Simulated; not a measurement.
# AlN (F-43m): N_i (4-fold void), q = −3

Aim: the structure, spin and electronic states of N_i (4-fold void) in AlN (F-43m) with charge −3. The model is a cell of 54 host atoms with 1 N put in.

Main program and level: unnamed code; plane-wave PAW DFT, r2SCAN and PBEsol; relaxation and single points of a defect supercell at fixed charge in a uniform background.

### Step 1. The structure

The cell holds 55 atoms: 27 Al and 28 N. Cell: a = 9.269 Å, b = 9.269 Å, c = 9.269 Å, α = 60.0°, β = 60.0°, γ = 60.0°. It derives from AlN (space group F-43m). Nearest the centre at fractional (0.250, 0.917, 0.250): N55 at 0.00 Å, Al21 at 1.89 Å, Al19 at 1.89 Å, Al3 at 1.89 Å, Al33 at 1.89 Å, N20 at 2.18 Å, N4 at 2.18 Å, N2 at 2.18 Å. The cell carries charge −3.

Coordinates:

```xyz
55
Lattice="0.0000 6.5542 6.5542 6.5542 0.0000 6.5542 6.5542 6.5542 0.0000" Properties=species:S:1:pos:R:3 pbc="T T T"
Al    0.0000    0.0000    0.0000
N     1.0924    1.0924    1.0924
Al    2.1847    2.1847    0.0000
N     3.2771    3.2771    1.0924
Al    4.3695    4.3695    0.0000
N     5.4618    5.4618    1.0924
Al    2.1847    0.0000    2.1847
N     3.2771    1.0924    3.2771
Al    4.3695    2.1847    2.1847
N     5.4618    3.2771    3.2771
Al    6.5542    4.3695    2.1847
N     7.6466    5.4618    3.2771
Al    4.3695    0.0000    4.3695
N     5.4618    1.0924    5.4618
Al    6.5542    2.1847    4.3695
N     7.6466    3.2771    5.4618
Al    8.7389    4.3695    4.3695
N     9.8313    5.4618    5.4618
Al    0.0000    2.1847    2.1847
N     1.0924    3.2771    3.2771
Al    2.1847    4.3695    2.1847
N     3.2771    5.4618    3.2771
Al    4.3695    6.5542    2.1847
N     5.4618    7.6466    3.2771
Al    2.1847    2.1847    4.3695
N     3.2771    3.2771    5.4618
Al    4.3695    4.3695    4.3695
N     5.4618    5.4618    5.4618
Al    6.5542    6.5542    4.3695
N     7.6466    7.6466    5.4618
Al    4.3695    2.1847    6.5542
N     5.4618    3.2771    7.6466
Al    6.5542    4.3695    6.5542
N     7.6466    5.4618    7.6466
Al    8.7389    6.5542    6.5542
N     9.8313    7.6466    7.6466
Al    0.0000    4.3695    4.3695
N     1.0924    5.4618    5.4618
Al    2.1847    6.5542    4.3695
N     3.2771    7.6466    5.4618
Al    4.3695    8.7389    4.3695
N     5.4618    9.8313    5.4618
Al    2.1847    4.3695    6.5542
N     3.2771    5.4618    7.6466
Al    4.3695    6.5542    6.5542
N     5.4618    7.6466    7.6466
Al    6.5542    8.7389    6.5542
N     7.6466    9.8313    7.6466
Al    4.3695    4.3695    8.7389
N     5.4618    5.4618    9.8313
Al    6.5542    6.5542    8.7389
N     7.6466    7.6466    9.8313
Al    8.7389    8.7389    8.7389
N     9.8313    9.8313    9.8313
N     7.6466    3.2771    7.6466
```

Screening for the image-charge correction: ε∞ = 4.64, ε0 = 8.51, computed on the host (DFPT, PBEsol, on the r2SCAN cell), and a cell off the functional's own equilibrium shifts the ionic part.

The cell's shortest repeat is 9.3 Å.

The total moment is held at 2 μB.

### Step 2. Relaxing the atoms, r2SCAN

Each atom starts 0.05 Å or so off its site in a random direction: a symmetric start keeps its symmetry, and would miss off-centre moves and Jahn–Teller distortions. Forces are taken at one point at (¼, ¼, ¼). The cell holds 3 electrons more than the neutral one, with a uniform background that keeps it neutral on the whole. The moment is locked at 2 μB to get this spin state; other moments, where tried, are runs of their own.

File qm3_M2.relax/input.yaml:

```yaml
crystal:
  lattice:
    - [0.0, 2.18472995, 2.18472995]
    - [2.18472995, 0.0, 2.18472995]
    - [2.18472995, 2.18472995, 0.0]
  atoms:
    - { symbol: Al, position: [0.0, 0.0, 0.0] }
    - { symbol: "N", position: [0.25, 0.25, 0.25] }
  supercell: [3, 3, 3]
  defects: [{ interstitial: { symbol: "N", position: [0.25, 0.916667, 0.25] } }]
total_charge: -3
basis:
  ecutwfc: 500
  xc_grid: 2
hamiltonian:
  xc: r2scan
  pseudopotentials: { kind: paw, paw: { folder: soft_1 } }
kpoints:
  mp_grid: { grid: [1, 1, 1], shift: [0.25, 0.25, 0.25] }
magnetization:
  spin_polarized: true
  initial_magnetization: 2
  spin_locking: { lock_magnetization: hard }
scf:
  occupations: { method: fixed }
  max_iter: 100
output:
  forces: true
  charged_corrections: { epsilon: 4.64, static_epsilon: 8.51 }
relax:
  f_tol: 0.02
  max_steps: 80
  random_displacement: { amplitude: 0.05, seed: 5402 }
checkpoint:
  write: "../qm3_M2.relax.run"
  compress: false
  write_wavefunctions: true
  write_every: 100000
```

Run with:

```bash
$ dft run input.yaml --threads 4 --pin off --max-ram 7536MiB --backend cpu --events-out ev --progress --plain --runs-dir out
```

Numbers of over 12 decimals in the logs are rounded to 6 here.

Output:

```text
[... repeated set-up lines and file paths are left out, and long positions are rounded to six places ...]
Warning: This run holds its total moment fixed (magnetization.spin_locking.lock_magnetization: hard) and mixes its density by anderson or broyden (scf.mixing.algorithm, typed or taken by auto). [...]
Engine: dft, x86_64-unknown-linux-gnu
Pseudopotentials: kind: paw
Pseudopotential: Al, paw, valence charge 3, recommended cutoff 500 eV (meta_gga), soft_1/Al.paw
Pseudopotential: N, paw, valence charge 5, recommended cutoff 500 eV (meta_gga), soft_1/N.paw
Functional definition: r2SCAN
  parameter k0 = 0.174
  parameter k1 = 0.065
  parameter a1 = 4.9479
  exchange = r2scan_x(k0 = k0, k1 = k1, a1 = a1)
  correlation = r2scan_c
Crystal: 55 atoms, lattice volume = 563.102 Å³
Basis set: ecut = 500 eV, 14331 PW (Γ), exchange–correlation on 144×144×144 points (8 copies of the dense FFT grid, shifted against one another)
Bands: 168, of which v1, the nominal top of the filled ones, is band 112 counted from 1 (111 counted from 0)
Symmetry: 1 space group operations
k-points: 1
Non-local potential: Al, projectors of the file, l = 0: 2, l = 1: 2, l = 2: 1
Non-local potential: N, projectors of the file, l = 0: 2, l = 1: 2, l = 2: 1
PAW form: soft (Blöchl's): semilocal exchange-correlation on the pseudo side does not see the compensation charge
PAW frozen core: Al, regenerated for the run's functional (the file was generated under x = pbe(κ = 0.804, μ = 0.219515), c = pbe(β = 0.066725))
PAW frozen core: N, regenerated for the run's functional (the file was generated under x = pbe(κ = 0.804, μ = 0.219515), c = pbe(β = 0.066725))
PAW one-centre angular grid: Al, 302 points (default); XC on 160 Gauss nodes
PAW one-centre angular grid: N, 302 points (default); XC on 160 Gauss nodes
Initial density: superposition of atomic densities (chi_scale 0.1, normalization cell, long waves kept (reshape's long-wave potential 0.15 eV rms))
Starting moments: Σ|m| = 2 μB on 55 of 55 sites
Initial wavefunctions: pseudopotential atomic-orbital guess
Functional: x = r2scan, c = r2scan; τ floored in thin density (d = 2e-4 eV/Å³)
SCF iter   1: F=—  HF=-25430.477527 eV  |F-HF|=—  |Δ(HF+E_count)|=         —  Δρ=6.34e-2 (↑6.34e-2 ↓6.27e-2)  dr2=1.10e2  dr2_τ=3.59e0  dr2_m=3.87e-1  M=2.000 μB ∫|m|=2.003 μB  β_m=1.20  ethr=3.10e-3  ⟨swp⟩=5.0  Hψ=1090  notcnv=0  defer=104
preconditioner: auto → Resta (q_TF=auto, 2.340 Å⁻¹)  ε∞=3.4  [insulator: Δε(μ)=0.128 eV  Ē_g=15.201 eV  n_scr=112 (ndim 8)  ℏωp=23.4 eV  f_vac=0.000  ε∞_Penn≈3.4]
spin=Collinear: Resta preconditioning applied to the charge; magnetization (m = ρ↑ − ρ↓) channel mixes plain (no charge-response kernel on spin).
SCF iter   2: F=—  HF=-25411.370901 eV  |F-HF|=—  |Δ(HF+E_count)|=    1.91e1  Δρ=3.35e-2 (↑3.34e-2 ↓3.35e-2)  dr2=3.04e1  dr2_τ=2.45e-1  dr2_m=1.12e-2  M=2.000 μB ∫|m|=2.115 μB  β_m=1.20  ethr=3.10e-3  ⟨swp⟩=3.0  Hψ=593  notcnv=0  defer=108  κ⁻¹=1.0e0(r=1)
SCF iter   3: F=—  HF=-25408.719313 eV  |F-HF|=—  |Δ(HF+E_count)|=    2.65e0  Δρ=1.78e-2 (↑1.78e-2 ↓1.72e-2)  dr2=4.28e0  dr2_τ=4.65e-2  dr2_m=9.54e-3  M=2.000 μB ∫|m|=2.191 μB  β_m=1.20  ethr=3.10e-3  ⟨swp⟩=3.0  Hψ=538  notcnv=0  defer=105  κ⁻¹=6.5e-2(r=2)
SCF iter   4: F=—  HF=-25409.169342 eV  |F-HF|=—  |Δ(HF+E_count)|=   4.50e-1  Δρ=1.16e-2 (↑1.16e-2 ↓1.16e-2)  dr2=1.65e0  dr2_τ=2.33e-2  dr2_m=6.22e-4  M=2.000 μB ∫|m|=2.237 μB  β_m=1.20  ethr=1.91e-3  ⟨swp⟩=2.0  Hψ=299  notcnv=0  defer=106  κ⁻¹=1.2e-2(r=3)
SCF iter   5: F=—  HF=-25409.301247 eV  |F-HF|=—  |Δ(HF+E_count)|=   1.32e-1  Δρ=4.13e-3 (↑3.83e-3 ↓4.13e-3)  dr2=1.93e-1  dr2_τ=3.95e-3  dr2_m=1.14e-3  M=2.000 μB ∫|m|=2.252 μB  β_m=1.20  ethr=7.36e-4  ⟨swp⟩=2.0  Hψ=303  notcnv=0  defer=107  κ⁻¹=2.5e-3(r=4)
SCF iter   6: F=—  HF=-25409.340007 eV  |F-HF|=—  |Δ(HF+E_count)|=   3.88e-2  Δρ=9.35e-4 (↑9.05e-4 ↓9.35e-4)  dr2=1.52e-2  dr2_τ=1.76e-4  dr2_m=1.48e-4  M=2.000 μB ∫|m|=2.221 μB  β_m=1.20  ethr=8.62e-5  ⟨swp⟩=2.0  Hψ=409  notcnv=0  defer=108  κ⁻¹=1.9e-4(r=5)
SCF iter   7: F=—  HF=-25409.342008 eV  |F-HF|=—  |Δ(HF+E_count)|=   2.00e-3  Δρ=6.61e-4 (↑6.24e-4 ↓6.61e-4)  dr2=6.41e-3  dr2_τ=7.97e-5  dr2_m=2.39e-5  M=2.000 μB ∫|m|=2.223 μB  β_m=1.20  ethr=6.80e-6  ⟨swp⟩=2.5  Hψ=380  notcnv=0  defer=108  κ⁻¹=4.0e-5(r=6)
SCF iter   8: F=—  HF=-25409.343697 eV  |F-HF|=—  |Δ(HF+E_count)|=   1.69e-3  Δρ=2.93e-4 (↑2.55e-4 ↓2.93e-4)  dr2=9.90e-4  dr2_τ=9.70e-6  dr2_m=3.55e-5  M=2.000 μB ∫|m|=2.222 μB  β_m=1.20  ethr=2.86e-6  ⟨swp⟩=2.0  Hψ=490  notcnv=0  defer=108  κ⁻¹=4.9e-6(r=7)
SCF iter   9: F=—  HF=-25409.344089 eV  |F-HF|=—  |Δ(HF+E_count)|=   3.92e-4  Δρ=2.39e-4 (↑1.88e-4 ↓2.39e-4)  dr2=7.08e-4  dr2_τ=3.95e-6  dr2_m=1.31e-5  M=2.000 μB ∫|m|=2.221 μB  β_m=1.20  ethr=4.42e-7  ⟨swp⟩=2.0  Hψ=438  notcnv=0  defer=108  κ⁻¹=1.5e-6(r=8)
SCF iter  10: F=—  HF=-25409.344255 eV  |F-HF|=—  |Δ(HF+E_count)|=   1.66e-4  Δρ=1.94e-4 (↑1.31e-4 ↓1.94e-4)  dr2=3.42e-4  dr2_τ=1.70e-6  dr2_m=8.31e-6  M=2.000 μB ∫|m|=2.221 μB  β_m=1.20  ethr=3.16e-7  ⟨swp⟩=2.0  Hψ=436  notcnv=0  defer=108  κ⁻¹=2.1e-6(r=8)
SCF iter  11: F=—  HF=-25409.344399 eV  |F-HF|=—  |Δ(HF+E_count)|=   1.45e-4  Δρ=1.43e-4 (↑8.57e-5 ↓1.43e-4)  dr2=1.32e-4  dr2_τ=4.90e-7  dr2_m=5.12e-6  M=2.000 μB ∫|m|=2.220 μB  β_m=1.20  ethr=1.53e-7  ⟨swp⟩=2.5  Hψ=467  notcnv=0  defer=108  κ⁻¹=5.9e-6(r=8)
SCF iter  12: F=—  HF=-25409.344429 eV  |F-HF|=—  |Δ(HF+E_count)|=   3.00e-5  Δρ=1.28e-4 (↑7.65e-5 ↓1.28e-4)  dr2=1.03e-4  dr2_τ=3.69e-7  dr2_m=3.82e-6  M=2.000 μB ∫|m|=2.220 μB  β_m=1.20  ethr=5.90e-8  ⟨swp⟩=2.0  Hψ=435  notcnv=0  defer=108  κ⁻¹=5.5e-6(r=8)
SCF iter  13: F=—  HF=-25409.344469 eV  |F-HF|=—  |Δ(HF+E_count)|=   3.95e-5  Δρ=1.01e-4 (↑5.95e-5 ↓1.01e-4)  dr2=6.65e-5  dr2_τ=1.97e-7  dr2_m=2.47e-6  M=2.000 μB ∫|m|=2.220 μB  β_m=1.20  ethr=4.62e-8  ⟨swp⟩=2.5  Hψ=464  notcnv=0  defer=108  κ⁻¹=1.1e-5(r=8)
SCF iter  14: F=—  HF=-25409.344521 eV  |F-HF|=—  |Δ(HF+E_count)|=   5.15e-5  Δρ=5.93e-5 (↑3.64e-5 ↓5.93e-5)  dr2=2.54e-5  dr2_τ=9.47e-8  dr2_m=1.11e-6  M=2.000 μB ∫|m|=2.220 μB  β_m=1.20  ethr=2.97e-8  ⟨swp⟩=3.0  Hψ=549  notcnv=0  defer=108  κ⁻¹=1.0e-4(r=8)
SCF iter  15: F=—  HF=-25409.344535 eV  |F-HF|=—  |Δ(HF+E_count)|=   1.41e-5  Δρ=4.22e-5 (↑2.91e-5 ↓4.22e-5)  dr2=1.84e-5  dr2_τ=6.46e-8  dr2_m=5.37e-7  M=2.000 μB ∫|m|=2.219 μB  β_m=1.20  ethr=4.46e-9  ⟨swp⟩=4.0  Hψ=963  notcnv=0  κ⁻¹=1.3e-4(r=8)
SCF iter  16: F=—  HF=-25409.344539 eV  |F-HF|=—  |Δ(HF+E_count)|=   4.75e-6  Δρ=3.23e-5 (↑2.23e-5 ↓3.23e-5)  dr2=1.06e-5  dr2_τ=4.73e-8  dr2_m=2.84e-7  M=2.000 μB ∫|m|=2.219 μB  β_m=1.20  ethr=8.21e-9  ⟨swp⟩=2.5  Hψ=463  notcnv=0  defer=108  κ⁻¹=2.3e-3(r=8)
[...]
relax step   8: F+E_penalty+E_count = -25413.83848271 eV  Δ(F+E_penalty+E_count) = -5.079e-4 eV  max|allowed force component| = 3.663e-2 eV/Å  Δτ_max = 0.0079 Å  (6 SCF iters, dr2 threshold 1.92e-6 eV, accepted)
relax step   9: F+E_penalty+E_count = -25413.83871294 eV  Δ(F+E_penalty+E_count) = -2.302e-4 eV  max|allowed force component| = 2.258e-2 eV/Å  Δτ_max = 0.0069 Å  (7 SCF iters, dr2 threshold 4.94e-7 eV, accepted)
SCF iter   1: F=—  HF=-25413.838780 eV  |F-HF|=—  |Δ(HF+E_count)|=         —  Δρ=2.21e-4 (↑1.20e-4 ↓2.21e-4)  dr2=2.75e-4  dr2_τ=1.57e-4  dr2_m=6.94e-5  M=2.000 μB ∫|m|=2.204 μB  β_m=1.20  ethr=1.23e-6  ⟨swp⟩=4.5  Hψ=666  notcnv=0  defer=108
SCF iter   2: F=—  HF=-25413.839029 eV  |F-HF|=—  |Δ(HF+E_count)|=   2.49e-4  Δρ=9.31e-5 (↑9.31e-5 ↓8.04e-5)  dr2=1.05e-4  dr2_τ=7.29e-7  dr2_m=2.03e-6  M=2.000 μB ∫|m|=2.204 μB  β_m=1.20  ethr=1.23e-7  ⟨swp⟩=2.0  Hψ=576  notcnv=0  defer=103  κ⁻¹=1.0e0(r=1)
SCF iter   3: F=—  HF=-25413.839020 eV  |F-HF|=—  |Δ(HF+E_count)|=   8.20e-6  Δρ=5.43e-5 (↑5.25e-5 ↓5.43e-5)  dr2=3.95e-5  dr2_τ=2.32e-7  dr2_m=1.12e-7  M=2.000 μB ∫|m|=2.204 μB  β_m=1.20  ethr=4.67e-8  ⟨swp⟩=2.0  Hψ=345  notcnv=0  defer=103  κ⁻¹=6.6e-2(r=2)
SCF iter   4: F=—  HF=-25413.838778 eV  |F-HF|=—  |Δ(HF+E_count)|=   2.43e-4  Δρ=2.00e-5 (↑2.00e-5 ↓1.86e-5)  dr2=4.30e-6  dr2_τ=5.48e-8  dr2_m=7.06e-8  M=2.000 μB ∫|m|=2.204 μB  β_m=1.20  ethr=1.76e-8  ⟨swp⟩=2.0  Hψ=427  notcnv=0  defer=103  κ⁻¹=8.9e-3(r=3)
SCF iter   5: F=—  HF=-25413.838779 eV  |F-HF|=—  |Δ(HF+E_count)|=   9.19e-7  Δρ=9.73e-6 (↑9.59e-6 ↓9.73e-6)  dr2=9.99e-7  dr2_τ=1.15e-8  dr2_m=1.08e-8  M=2.000 μB ∫|m|=2.204 μB  β_m=1.20  ethr=1.92e-9  ⟨swp⟩=2.0  Hψ=402  notcnv=0  defer=103  κ⁻¹=2.2e-3(r=4)
SCF iter   6: F=—  HF=-25413.838779 eV  |F-HF|=—  |Δ(HF+E_count)|=   3.50e-7  Δρ=5.06e-6 (↑4.27e-6 ↓5.06e-6)  dr2=2.38e-7  dr2_τ=2.53e-9  dr2_m=3.42e-9  M=2.000 μB ∫|m|=2.204 μB  β_m=1.20  ethr=4.46e-10  ⟨swp⟩=2.0  Hψ=427  notcnv=0  defer=103  κ⁻¹=2.9e-4(r=5)
SCF iter   7: F=-25413.838779 eV  HF=-25413.838779 eV  |F-HF|=6.60e-9  |Δ(HF+E_count)|=   5.22e-8  Δρ=1.12e-6 (↑1.12e-6 ↓9.43e-7)  dr2=1.34e-8  dr2_τ=2.32e-10  dr2_m=7.74e-10  M=2.000 μB ∫|m|=2.204 μB  ethr=4.46e-11  ⟨swp⟩=4.0  Hψ=795  notcnv=0
SCF 10 converged in 7 iterations: F = -25413.838779 eV  dr2 = 1.34e-8
relax step  10: F+E_penalty+E_count = -25413.83877907 eV  Δ(F+E_penalty+E_count) = -6.613e-5 eV  max|allowed force component| = 1.033e-2 eV/Å  Δτ_max = 0.0042 Å  (7 SCF iters, accepted)
NSCF: frozen V_eff on 1 k-points
the band table was solved once a step of the walk had ended and its energy, with any forces and stress, was formed, with the checks that follow a solve (1922 applications of the Hamiltonian). They found nothing against the state; [...]
iter 1 solved again at ethr=5.99e-12 eV; its pass at ethr=3.10e-3 eV (dr2=1.34e-8 eV) is discarded
SCF iter   1: F=—  HF=-25413.838779 eV  |F-HF|=—  |Δ(HF+E_count)|=         —  Δρ=1.12e-6 (↑1.12e-6 ↓9.43e-7)  dr2=1.34e-8  dr2_τ=2.32e-10  dr2_m=7.74e-10  M=2.000 μB ∫|m|=2.204 μB  β_m=1.20  ethr=5.99e-12  ⟨swp⟩=1.0  Hψ=940  notcnv=0
SCF iter   2: F=-25413.838779 eV  HF=-25413.838779 eV  |F-HF|=3.95e-9  |Δ(HF+E_count)|=   4.92e-9  Δρ=6.89e-7 (↑6.89e-7 ↓6.81e-7)  dr2=6.89e-9  dr2_τ=7.78e-11  dr2_m=3.80e-11  M=2.000 μB ∫|m|=2.204 μB  ethr=5.99e-12  ⟨swp⟩=3.0  Hψ=570  notcnv=0
SCF 11 converged in 2 iterations: F = -25413.838779 eV  dr2 = 6.89e-9
NSCF: frozen V_eff on 1 k-points
the band table was solved once a step of the walk had ended and its energy, with any forces and stress, was formed, with the checks that follow a solve (1295 applications of the Hamiltonian). They found nothing against the state; [...]
SCF converged after 2 iterations
Stability not checked: this state was not tested for a lower state beside it, because the mixer in use, unlike msr1, does not test its closes by its own steps (another_mixer; see scf.mixing.algorithm and scf.lower_state_search)
Magnetization: 2.0000 μB (113.0000 up, 111.0000 down)
Absolute magnetization: 2.2084 μB (∫|ρ↑−ρ↓|, with the PAW one-centre terms)
Spin contamination: 0.0097 ħ² per cell (⟨S²⟩ above its minimum at these occupations)
Per-site moments (μB) at R_I (Å): [(0.00159477, 0.741411), (0.00117536, 0.740136), (0.00260107, 0.742281), [... 52 left out ...]
Free energy (F): -25413.838779 eV
Harris-Foulkes:  -25413.838779 eV  (|F-HF|=3.95e-9)
Internal energy: -25413.838779 eV  (E = F + TS)
E sigma→0 (E₀):  -25413.838779 eV
Fermi energy:    10.487761 (↑ 10.729954, ↓ 8.640863) eV
--- Per-component energies (eV) ---
  E_band       = 374.249737
  E_kinetic    = 4466.867448
  E_local      = -5904.031752  (includes V_loc(G=0)·N_el)
  E_nonlocal   = 1222.258620
  E_hartree    = 2210.553583
  E_xc         = -2694.365446
  E_vxc        = -3315.851328  (∫ρ·V_xc dr)
  E_paw        = -16471.341818  (= ΣΔE_a)
  E_vpaw       = -693.145957  (= ΣTr[D̂ρ^β])
  E_aug_tail   = -0.000043  (compensation charges beyond the density's cutoff)
  E_vtau       = 177.045531  (kinetic-family band-sum trace: ∫τ·v_τ [+ j·A + Jᵃ·Aᵃ] dr)
  E_ewald      = -8241.328639
  E_core_change = -2.450733  (= ΣΔE_core)
  E_smearing   = -0.000000  (= −TS)
  E_closure    = -0.000000  (closes the sum)
  E_deformation_potential = -52.177704  (in the stress; not in F)
  Σ components = -25413.838779   (vs F -25413.838779, Δ=0.00e0)
--- Forces (eV/Å), atoms counted from 1 ---
  atom   1  Al    -0.00222495    -0.00077387    -0.00359688
  atom   2  N      0.00410017    -0.00164110     0.00413349
  atom   3  Al     0.00438673    -0.00229236     0.00119411
  atom   4  N     -0.00510030     0.00192687     0.00203179
  [... 14 atoms left out ...]
  atom  19  Al     0.00280478     0.00473144     0.00374559
  atom  20  N      0.00196632    -0.00073364    -0.00948824
  atom  21  Al    -0.00294953    -0.00225568    -0.00045461
  [... 10 atoms left out ...]
  atom  32  N      0.00468552     0.00211462     0.00179122
  atom  33  Al    -0.00044384     0.00722039     0.00500279
  atom  34  N      0.00205761    -0.01033699    -0.00032124
  [... 20 atoms left out ...]
  atom  55  N     -0.00261246    -0.00023076     0.00759818
  max |Σ_I F_I| component: 7.68e-3 eV/Å
--- Charged-cell corrections in eV (Makov–Payne, q = -3.000 e, ε = 8.510) ---
  F (periodic)     = -25413.838779  (uncorrected; the corrections below are reported, never added to it)
  E_corr1          = +2.663250  (monopole, q²α_M/2εL)
  F Makov-Payne    = -25411.175529  (F + E_corr1; no measured alignment; for a localised charge, not one spread in a band: unchecked)
  no potential alignment in this run, which stands beside a crystal: run the host's input off dft write-host-input, and read the two finished runs by dft place-levels (neither reads a slab, a wire or a sheet, whose cell leaves a vacuum)
--- Band table (eV) ---
  k-point 0 ↑: bands = ["-9.0383", "-8.3415", "-8.0240", "-7.8168", [... 160 left out ...] "18.7239", "18.8271", "19.0840", "19.1020"]
  k-point 0 ↓: bands = ["-8.9456", "-8.1946", "-7.8228", "-7.7878", [... 160 left out ...] "18.8487", "18.9138", "19.1345", "19.1923"]
--- Relaxed structure (10 steps of the walk, 10 accepted, 0 SCFs on fresh bases) ---
  F+E_penalty+E_count = -25413.83877907 eV   max|allowed force component| = 1.033e-2 eV/Å
  atoms:
    - { symbol: Al, position: [-0.000756, 0.002168, -0.005556] }
    - { symbol: N, position: [0.065138, 0.100607, 0.066659] }
    - { symbol: Al, position: [0.009835, -0.010508, 0.325072] }
    - { symbol: N, position: [0.075256, 0.094746, 0.421872] }
    [... 14 atoms left out ...]
    - { symbol: Al, position: [0.322885, 0.005081, 0.016530] }
    - { symbol: N, position: [0.436145, 0.100307, 0.065908] }
    - { symbol: Al, position: [0.342894, -0.010534, 0.325271] }
    [... 10 atoms left out ...]
    - { symbol: N, position: [0.423364, 0.743514, 0.078815] }
    - { symbol: Al, position: [0.324080, 0.678739, 0.340438] }
    - { symbol: N, position: [0.442760, 0.728771, 0.432663] }
    [... 20 atoms left out ...]
    - { symbol: N, position: [0.246801, 0.918375, 0.256565] }
```

Run time: 2.7 min. Hardware: 4 threads of Intel Xeon Platinum 8259CL at 2.50GHz (Skylake/Cascade Lake), shared host; peak memory 1.9 GiB; 10 min of CPU time.

Relaxation path:

| step | energy less that of the first step (eV) | largest force component (eV/Å) |
| --- | --- | --- |
| 1 | 0.0000 | 5.2292 |
| 2 | -3.2335 | 2.6365 |
| 3 | -3.9615 | 1.3932 |
| 4 | -4.4610 | 0.2955 |
| 5 | -4.4878 | 0.1113 |
| 6 | -4.4925 | 0.0831 |
| 7 | -4.4934 | 0.0604 |
| 8 | -4.4939 | 0.0366 |
| 9 | -4.4942 | 0.0226 |
| 10 | -4.4942 | 0.0103 |

The atoms that moved most (Å, from the sites as typed, ahead of the random displacement, the mean shift of all atoms taken out):

| atom | dx | dy | dz | length |
| --- | --- | --- | --- | --- |
| N34 | -0.033 | 0.268 | 0.031 | 0.272 |
| N16 | -0.031 | -0.030 | -0.266 | 0.270 |
| N20 | -0.002 | 0.006 | 0.238 | 0.238 |
| N2 | 0.005 | -0.236 | -0.007 | 0.237 |
| Al19 | 0.143 | 0.032 | -0.036 | 0.151 |
| Al15 | -0.074 | -0.057 | -0.110 | 0.145 |
| Al51 | -0.074 | 0.108 | 0.055 | 0.142 |
| Al33 | 0.127 | -0.022 | 0.018 | 0.130 |

The largest force component ends at 0.0103 eV/Å, within the tolerance of 0.02 eV/Å. The energy fell by 4.49 eV, counted from the randomly displaced start.

Neighbours of N55 at the end:

| atom | distance (Å) |
| --- | --- |
| Al21 | 1.791 |
| Al3 | 1.799 |
| Al33 | 1.814 |
| Al19 | 1.817 |
| N4 | 2.240 |
| N32 | 2.311 |
| N20 | 2.434 |
| N2 | 2.436 |
| N34 | 2.440 |
| N16 | 2.442 |

[end of part 1 of 2]

[Logs are printed without paths, hosts, clocks, repeated set-up lines and the standing remarks that a program may print on its own settings, such as how far it seeks lower states.]

[Hosts, paths, dates, database ids (printed as entryN), source tags and the programs' standing remarks are cut or masked in the printed files.]

[A defect's name tells the site on which it was built; relaxed atoms can leave that site.]

[For some hosts the program warned that the k-mesh of the response run may be too coarse for force constants and the static dielectric constant; such warnings are not shown here.]
